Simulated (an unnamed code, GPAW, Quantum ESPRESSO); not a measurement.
# Monolayer T-PbI2: surface electronic structure, part 5 of 8

How far below the vacuum do the levels of monolayer T-PbI2 lie, and where along the normal do they sit?

unnamed code, Quantum ESPRESSO 7.5 and GPAW 26.7.0; DFT, PBE, plane-wave PAW, default files, scalar-relativistic (the session's first sound run).

So far, ionisation potential, upper face (eV): step 3 (relaxing the atoms, PBE) 6.35; step 4 (layer-resolved bands, DOS and potential, PBE) 6.33; step 5 (with spin–orbit coupling, PBE spin-orbit) 6.19; step 7 (Quantum ESPRESSO: planar potential) 6.34.

**9. Quantum ESPRESSO: bands**

Level of this step: DFT, PBE, plane waves, ultrasoft GBRV pseudopotentials, scalar-relativistic (Quantum ESPRESSO).

The bands are solved at chosen points on the fixed potential, and their plane-wave coefficients give each state's share by layer.

Contents of bands.in:

```
&control
  calculation = 'bands'
  prefix = 'pes'
  outdir = './tmp'
  pseudo_dir = './pp'
  verbosity = 'high'
/
&system
  ibrav = 0
  nat = 3
  ntyp = 2
  ecutwfc = 40.0
  ecutrho = 200.0
  occupations = 'smearing'
  nbnd = 23
  smearing = 'fd'
  degauss = 0.00147
/
&electrons
  conv_thr = 1.8e-08
  mixing_beta = 0.3
  electron_maxstep = 120
  mixing_mode = 'local-TF'
  diago_full_acc = .true.
/
ATOMIC_SPECIES
I 126.9045 i_pbe_v1.uspp.F.UPF
Pb 207.2000 pb_pbe_v1.uspp.F.UPF
CELL_PARAMETERS angstrom
 4.555000000 0.000000000 0.000000000
 -2.277500000 3.944745714 0.000000000
 0.000000000 0.000000000 18.697810000
ATOMIC_POSITIONS crystal
I 0.333333333 0.666666667 0.601802536
Pb -0.000000000 -0.000000000 0.500000000
I 0.666666667 0.333333333 0.398197464
K_POINTS crystal
48
 0.33333333 0.33333333 0.00000000 1
 0.31666667 0.31666667 0.00000000 1
 0.30000000 0.30000000 0.00000000 1
 0.28333333 0.28333333 0.00000000 1
 0.26666667 0.26666667 0.00000000 1
 0.25000000 0.25000000 0.00000000 1
 ! [... 40 more points ...]
 0.36666667 0.26666667 0.00000000 1
 0.35000000 0.30000000 0.00000000 1
```

Launch:

```bash
> OMP_NUM_THREADS=1 mpirun -n 4 pw.x -nk 4 -in bands.in > bands.out
```

Log:

```text
[banner, memory and clock lines left out]
Program PWSCF v.7.5 starts

          URL

     Atomic positions and unit cell read from directory:
     ./tmp/pes.save/

     Message from routine setup:
     using ibrav=0 with symmetry is DISCOURAGED, use correct ibrav instead

     G-vector sticks info

     bravais-lattice index     =            0
     lattice parameter (alat)  =       8.6077  a.u.
     unit-cell volume          =    2267.2256 (a.u.)^3
     number of atoms/cell      =            3
     number of atomic types    =            2
     number of electrons       =        28.00
     number of Kohn-Sham states=           23
     kinetic-energy cutoff     =      40.0000  Ry
     charge density cutoff     =     200.0000  Ry
     Exchange-correlation= SLA  PW   PBE  PBE
                           (   1   4   3   4   0   0   0)

     celldm(1)=   8.607702  celldm(2)=   0.000000  celldm(3)=   0.000000
     celldm(4)=   0.000000  celldm(5)=   0.000000  celldm(6)=   0.000000

     crystal axes: (cart. coord. in units of alat)
               a(1) = (   1.000000   0.000000   0.000000 )
               a(2) = (  -0.500000   0.866025   0.000000 )
               a(3) = (   0.000000   0.000000   4.104898 )

     reciprocal axes: (cart. coord. in units 2 pi/alat)
               b(1) = (  1.000000  0.577350 -0.000000 )
               b(2) = (  0.000000  1.154701  0.000000 )
               b(3) = (  0.000000 -0.000000  0.243611 )

     PseudoPot. # 1 for I  read from file:
     ./pp/i_pbe_v1.uspp.F.UPF
     Pseudo is Ultrasoft + core correction, Zval =  7.0
     Generated by new atomic code, or converted to UPF format
     Using radial grid of  893 points,  6 beta functions with:
                l(1) =   0
                l(2) =   0
                l(3) =   1
                l(4) =   1
                l(5) =   2
                l(6) =   2
     Q(r) pseudized with  8 coefficients,  rinner =    1.500   1.500   1.500
                                                       1.500   1.500

     PseudoPot. # 2 for Pb read from file:
     ./pp/pb_pbe_v1.uspp.F.UPF
     Pseudo is Ultrasoft + core correction, Zval = 14.0
     Generated by new atomic code, or converted to UPF format
     Using radial grid of  899 points,  6 beta functions with:
                l(1) =   0
                l(2) =   0
                l(3) =   1
                l(4) =   1
                l(5) =   2
                l(6) =   2
     Q(r) pseudized with  6 coefficients,  rinner =    1.000   1.000   1.000
                                                       1.000   1.000

     atomic species   valence    mass     pseudopotential
     I                 7.00   126.90450     I ( 1.00)
     Pb               14.00   207.20000     Pb( 1.00)

     12 Sym. Ops., with inversion, found

                                    s                        frac. trans.

      isym =  1     identity

 cryst.   s( 1) = (     1          0          0      )
                  (     0          1          0      )
                  (     0          0          1      )

 cart.    s( 1) = (  1.0000000  0.0000000  0.0000000 )
                  (  0.0000000  1.0000000  0.0000000 )
                  (  0.0000000  0.0000000  1.0000000 )

      isym =  2     180 deg rotation - cart. axis [1,0,0]

 cryst.   s( 2) = (     1          0          0      )
                  (    -1         -1          0      )
                  (     0          0         -1      )

 cart.    s( 2) = (  1.0000000  0.0000000  0.0000000 )
                  (  0.0000000 -1.0000000  0.0000000 )
                  (  0.0000000  0.0000000 -1.0000000 )

      isym =  3     120 deg rotation - cryst. axis [0,0,1]

 cryst.   s( 3) = (     0          1          0      )
                  (    -1         -1          0      )
                  (     0          0          1      )

 cart.    s( 3) = ( -0.5000000 -0.8660254  0.0000000 )
                  (  0.8660254 -0.5000000  0.0000000 )
                  (  0.0000000  0.0000000  1.0000000 )

      isym =  4     120 deg rotation - cryst. axis [0,0,-1]

 cryst.   s( 4) = (    -1         -1          0      )
                  (     1          0          0      )
                  (     0          0          1      )

 cart.    s( 4) = ( -0.5000000  0.8660254  0.0000000 )
                  ( -0.8660254 -0.5000000  0.0000000 )
                  (  0.0000000  0.0000000  1.0000000 )

      isym =  5     180 deg rotation - cryst. axis [0,1,0]

 cryst.   s( 5) = (    -1         -1          0      )
[...]
cart.    s( 5) = ( -0.5000000 -0.8660254  0.0000000 )
[...]
isym =  6     180 deg rotation - cryst. axis [1,1,0]

 cryst.   s( 6) = (     0          1          0      )
[...]
cart.    s( 6) = ( -0.5000000  0.8660254  0.0000000 )
[...]
isym =  7     inversion

 cryst.   s( 7) = (    -1          0          0      )
[...]
cart.    s( 7) = ( -1.0000000  0.0000000  0.0000000 )
[...]
isym =  8     inv. 180 deg rotation - cart. axis [1,0,0]

 cryst.   s( 8) = (    -1          0          0      )
[...]
cart.    s( 8) = ( -1.0000000  0.0000000  0.0000000 )
[...]
isym =  9     inv. 120 deg rotation - cryst. axis [0,0,1]

 cryst.   s( 9) = (     0         -1          0      )
[...]
cart.    s( 9) = (  0.5000000  0.8660254  0.0000000 )
[...]
isym = 10     inv. 120 deg rotation - cryst. axis [0,0,-1]

 cryst.   s(10) = (     1          1          0      )
[...]
cart.    s(10) = (  0.5000000 -0.8660254  0.0000000 )
[...]
isym = 11     inv. 180 deg rotation - cryst. axis [0,1,0]

 cryst.   s(11) = (     1          1          0      )
                  (     0         -1          0      )
                  (     0          0          1      )

 cart.    s(11) = (  0.5000000  0.8660254  0.0000000 )
                  (  0.8660254 -0.5000000  0.0000000 )
                  (  0.0000000  0.0000000  1.0000000 )

      isym = 12     inv. 180 deg rotation - cryst. axis [1,1,0]

 cryst.   s(12) = (     0         -1          0      )
                  (    -1          0          0      )
                  (     0          0          1      )

 cart.    s(12) = (  0.5000000 -0.8660254  0.0000000 )
                  ( -0.8660254 -0.5000000  0.0000000 )
                  (  0.0000000  0.0000000  1.0000000 )

   Cartesian axes

     site n.     atom                  positions (alat units)
         1        I      tau(   1) = (  -0.0000000   0.5773503   2.4703380  )
[...]
k(   41) = (   0.4666667   0.0666667   0.0000000), wk =   0.0416667
        k(   42) = (   0.4500000   0.1000000   0.0000000), wk =   0.0416667
        k(   43) = (   0.4333333   0.1333333   0.0000000), wk =   0.0416667
        k(   44) = (   0.4166667   0.1666667   0.0000000), wk =   0.0416667
        k(   45) = (   0.4000000   0.2000000   0.0000000), wk =   0.0416667
        k(   46) = (   0.3833333   0.2333333   0.0000000), wk =   0.0416667
        k(   47) = (   0.3666667   0.2666667   0.0000000), wk =   0.0416667
        k(   48) = (   0.3500000   0.3000000   0.0000000), wk =   0.0416667

     Dense  grid:   108393 G-vectors     FFT dimensions: (  40,  40, 160)

     Smooth grid:    77489 G-vectors     FFT dimensions: (  36,  36, 144)

     Check: negative core charge=   -0.000004

     The potential is recalculated from file :
     ./tmp/pes.save/charge-density

     negative rho (up, down):  1.729E-02 0.000E+00
     Starting wfcs are   17 randomized atomic wfcs +    6 random wfcs

     Band Structure Calculation
     Davidson diagonalization with overlap

     Computing kpt #:     1  of    12 on this pool

     Computing kpt #:     2  of    12 on this pool
     c_bands:  1 eigenvalues not converged

     Computing kpt #:     3  of    12 on this pool
     c_bands:  1 eigenvalues not converged

     Computing kpt #:     4  of    12 on this pool

     Computing kpt #:     5  of    12 on this pool

     Computing kpt #:     6  of    12 on this pool

     Computing kpt #:     7  of    12 on this pool

     Computing kpt #:     8  of    12 on this pool

     Computing kpt #:     9  of    12 on this pool

     Computing kpt #:    10  of    12 on this pool

     Computing kpt #:    11  of    12 on this pool
     c_bands:  1 eigenvalues not converged

     Computing kpt #:    12  of    12 on this pool

     ethr =  6.43E-11,  avg # of iterations =109.8

     End of band structure calculation

          k = 0.3333 0.5774 0.0000 (  9618 PWs)   bands (ev):

   -18.5633 -18.5633 -18.5306 -18.5306 -18.5229 -13.7025 -13.7025  -9.8270
    -5.0089  -5.0089  -4.7870  -3.5446  -3.5446  -2.8001   1.2528   1.2528
     1.9244   4.6439   5.0224   5.0224   5.1859   5.8706   5.8706

          k = 0.3167 0.5485 0.0000 (  9647 PWs)   bands (ev):

   -18.5661 -18.5605 -18.5317 -18.5297 -18.5228 -13.7189 -13.6900  -9.8243
    -5.0171  -5.0157  -4.7526  -3.5781  -3.5123  -2.7988   1.2301   1.2717
     1.9125   4.5986   4.9079   5.0764   5.1864   5.8237   5.9812

          k = 0.3000 0.5196 0.0000 (  9647 PWs)   bands (ev):

   -18.5685 -18.5577 -18.5326 -18.5291 -18.5225 -13.7412 -13.6806  -9.8156
    -5.0460  -5.0066  -4.6742  -3.6166  -3.4774  -2.7934   1.2004   1.2894
     1.8806   4.5195   4.7487   5.0352   5.1736   5.8030   5.8887

          k = 0.2833 0.4907 0.0000 (  9667 PWs)   bands (ev):

   -18.5703 -18.5552 -18.5335 -18.5290 -18.5222 -13.7694 -13.6747  -9.8000
    -5.0706  -4.9797  -4.5788  -3.6549  -3.4432  -2.7834   1.1679   1.3018
     1.8347   4.4395   4.5742   4.9346   5.1228   5.7108   5.7900

          k = 0.2667 0.4619 0.0000 (  9659 PWs)   bands (ev):

   -18.5716 -18.5528 -18.5343 -18.5291 -18.5218 -13.8034 -13.6728  -9.7771
    -5.0786  -4.9393  -4.4764  -3.6870  -3.4124  -2.7693   1.1357   1.3050
     1.7804   4.3669   4.4028   4.8123   5.0210   5.5394   5.8021

          k = 0.2500 0.4330 0.0000 (  9647 PWs)   bands (ev):

   -18.5723 -18.5508 -18.5350 -18.5294 -18.5217 -13.8430 -13.6752  -9.7471
    -5.0658  -4.8888  -4.3713  -3.7069  -3.3870  -2.7523   1.1058   1.2960
     1.7219   4.2445   4.3013   4.6881   4.8783   5.3868   5.8425

          k = 0.2333 0.4041 0.0000 (  9649 PWs)   bands (ev):

   -18.5724 -18.5490 -18.5354 -18.5298 -18.5218 -13.8872 -13.6818  -9.7105
    -5.0303  -4.8313  -4.2663  -3.7096  -3.3684  -2.7334   1.0785   1.2730
     1.6631   4.1047   4.2346   4.5781   4.7145   5.2562   5.8892

          k = 0.2167 0.3753 0.0000 (  9683 PWs)   bands (ev):

   -18.5718 -18.5475 -18.5358 -18.5302 -18.5223 -13.9352 -13.6926  -9.6683
    -4.9715  -4.7694  -4.1637  -3.6920  -3.3568  -2.7135   1.0519   1.2353
     1.6072   3.9858   4.1515   4.5010   4.5460   5.1449   5.8495

          k = 0.2000 0.3464 0.0000 (  9691 PWs)   bands (ev):

[...]
1.5563   3.8876   4.0434   4.3857   4.4670   5.0456   5.7335

          k = 0.1833 0.3175 0.0000 (  9673 PWs)   bands (ev):

[...]
1.5105   3.8053   3.9179   4.2470   4.4675   4.9500   5.6482

          k = 0.1667 0.2887 0.0000 (  9679 PWs)   bands (ev):

[...]
1.4662   3.7287   3.7864   4.1475   4.4862   4.8548   5.5946

          k = 0.1500 0.2598 0.0000 (  9701 PWs)   bands (ev):

[...]
1.4171   3.6476   3.6562   4.1038   4.5007   4.7689   5.4665

          k = 0.1333 0.2309 0.0000 (  9693 PWs)   bands (ev):

[...]
1.3563   3.5311   3.5631   4.1196   4.4752   4.7187   5.3561

          k = 0.1167 0.2021 0.0000 (  9715 PWs)   bands (ev):

[...]
1.2810   3.4132   3.4851   4.1874   4.3946   4.7098   5.2779

          k = 0.1000 0.1732 0.0000 (  9713 PWs)   bands (ev):

[...]
1.1954   3.3036   3.4205   4.2864   4.2983   4.7063   5.2365

          k = 0.0833 0.1443 0.0000 (  9713 PWs)   bands (ev):

[...]
1.1094   3.2028   3.3702   4.1702   4.4454   4.6859   5.2300

[...]
k = 0.4667 0.3464 0.0000 (  9704 PWs)   bands (ev):

[...]
1.5751   3.1534   5.0414   5.0713   5.2389   5.4608   6.0802

          k = 0.4500 0.3753 0.0000 (  9692 PWs)   bands (ev):

[...]
1.5952   3.2558   5.0617   5.0909   5.3195   5.4388   6.0111

          k = 0.4333 0.4041 0.0000 (  9696 PWs)   bands (ev):

[...]
1.6272   3.3991   5.0872   5.1054   5.3877   5.4225   5.9209

          k = 0.4167 0.4330 0.0000 (  9662 PWs)   bands (ev):

[...]
1.6747   3.5824   5.1098   5.1153   5.3065   5.5358   5.8891

          k = 0.4000 0.4619 0.0000 (  9658 PWs)   bands (ev):

   -18.5751 -18.5506 -18.5361 -18.5261 -18.5222 -13.7669 -13.6816  -9.8014
    -5.2463  -4.7732  -4.5420  -3.5613  -3.4958  -2.8447   1.1763   1.2508
     1.7380   3.8029   5.0976   5.1429   5.2190   5.6483   5.9066

          k = 0.3833 0.4907 0.0000 (  9644 PWs)   bands (ev):

   -18.5723 -18.5537 -18.5347 -18.5272 -18.5224 -13.7503 -13.6818  -9.8107
    -5.1833  -4.8616  -4.6124  -3.5831  -3.4964  -2.8164   1.2326   1.2335
     1.8085   4.0540   5.0640   5.1486   5.1672   5.7474   5.9525

          k = 0.3667 0.5196 0.0000 (  9642 PWs)   bands (ev):

   -18.5693 -18.5570 -18.5332 -18.5283 -18.5226 -13.7334 -13.6847  -9.8188
    -5.1157  -4.9312  -4.6882  -3.5848  -3.5036  -2.8034   1.2297   1.2597
     1.8707   4.3197   5.0134   5.1057   5.1829   5.8126   5.9977

          k = 0.3500 0.5485 0.0000 (  9660 PWs)   bands (ev):

   -18.5663 -18.5603 -18.5318 -18.5295 -18.5228 -13.7172 -13.6913  -9.8247
    -5.0505  -4.9805  -4.7555  -3.5703  -3.5194  -2.8000   1.2374   1.2643
     1.9111   4.5535   4.9761   5.0767   5.1874   5.8353   5.9627

     XML data file, pseudopotentials, collected wavefunctions

```

A(k,E), total over k along the path and E. Zero: valence-band maximum.

Ten even steps from '_' (0.01 eV⁻¹) to '@' (5.25 eV⁻¹), each cell a mean:
```
----------::..______________________..------====------------
++********++++==----::::::::::--++++++------------==++**++++
________....--==++++============--::::------------::..______
__________________..--::::::--::....________________________
________________________..__________________________________
____________________________________________________________
____________________________________________________________
____________________________________________________________
__________....::::::..______....::..________________________
--------::::::::::--++**####++==========--::::..::----------
++++======++********%%@@@@@@%%##++==++++**########****++++++
....::--====----**%%**------++******++==--::::::............
..::----::--++**--______________::--::----==++++++**++--::..
%%##**++++==..______________________::--::..______..::==##%%
________________________________________..::::----::::....__
____________________________________________________________
____________________________________________________________
____________________________________________________________
____________________________________________________________
____________________________________________________________
____________________________________________________________
__________________..::::::::::....__________________________
```
Columns: k along the path (Å⁻¹) from 0 to 2.18; rows upwards: E (eV) from -6.63 to 4.56.

Peaks of A(k,E) at the labelled points: for each region the eleven nearest the zero at most, each over 6 % of that point's highest, and the highest may be left out; weight and spread sum the levels within three half widths or 0.3 eV, so near peaks share levels. Peaks of the spectral function, the first 40 of 57 rows:

```tsv
point	weight on	E (eV)	A (1/eV)	weight near the peak	rms spread of levels (eV)
K	total	-2.37	8.355	3	0.105
K	total	-2.17	4.944	3	0.105
K	total	-0.91	8.001	2	0
K	total	-0.17	4.089	1	0
K	total	3.89	7.928	2	0
K	total	4.55	4.09	1	0
K	top	-2.37	2.119	0.817	0.108
K	top	-2.17	1.507	0.817	0.108
K	top	-0.91	2.594	0.649	0
K	top	-0.17	1.464	0.359	0
K	top	3.89	1.443	0.363	0
K	top	4.55	0.898	0.22	0
K	middle	-2.39	1.554	0.426	0.061
K	middle	-0.91	0.537	0.133	0
K	middle	-0.17	0.466	0.115	0
K	middle	3.89	3.14	0.797	0
K	middle	4.55	0.402	0.09	0
Γ	total	-6.61	3.97	1	0
Γ	total	-1.11	4.474	1	0
Γ	total	-0.73	9.136	4	0.117
Γ	total	-0.49	9.711	5	0.15
Γ	total	2.61	4.049	1	0
Γ	total	3.53	7.991	2	0
Γ	top	-6.61	0.457	0.115	0
Γ	top	-1.11	1.295	0.285	0
Γ	top	-0.73	2.998	1.378	0.117
Γ	top	-0.49	3.348	1.605	0.142
Γ	top	2.61	0.738	0.183	0
Γ	top	3.53	0.868	0.216	0
Γ	middle	-6.61	1.969	0.497	0
Γ	middle	-1.11	0.341	0.077	0
Γ	middle	-0.73	0.636	0.208	0.109
Γ	middle	-0.35	0.79	0.243	0.067
Γ	middle	2.61	0.471	0.111	0
Γ	middle	3.53	3.657	0.92	0
M	total	-2.81	4.024	1	0
M	total	-1.77	4.725	2	0.088
M	total	-1.59	4.785	2	0.088
M	total	-0.89	4.669	2	0.127
M	total	-0.61	7.064	3	0.138
```

Levels are drawn here with a half width of 0.08 eV, so heights of A(k,E) don't compare between steps with other widths.

[end of part 5 of 8]

[Logs are printed without paths, hosts, clocks, repeated set-up lines and the standing remarks that a program may print on its own settings, such as how far it seeks lower states.]

[Hosts, paths, dates, database ids (printed as entryN), source tags and the programs' standing remarks are cut or masked in the printed files.]

[Maps of the electrostatic potential energy from the unnamed code leave out the sawtooth potential of an applied field or a dipole correction, so their vacuum need not be flat; work functions include it.]
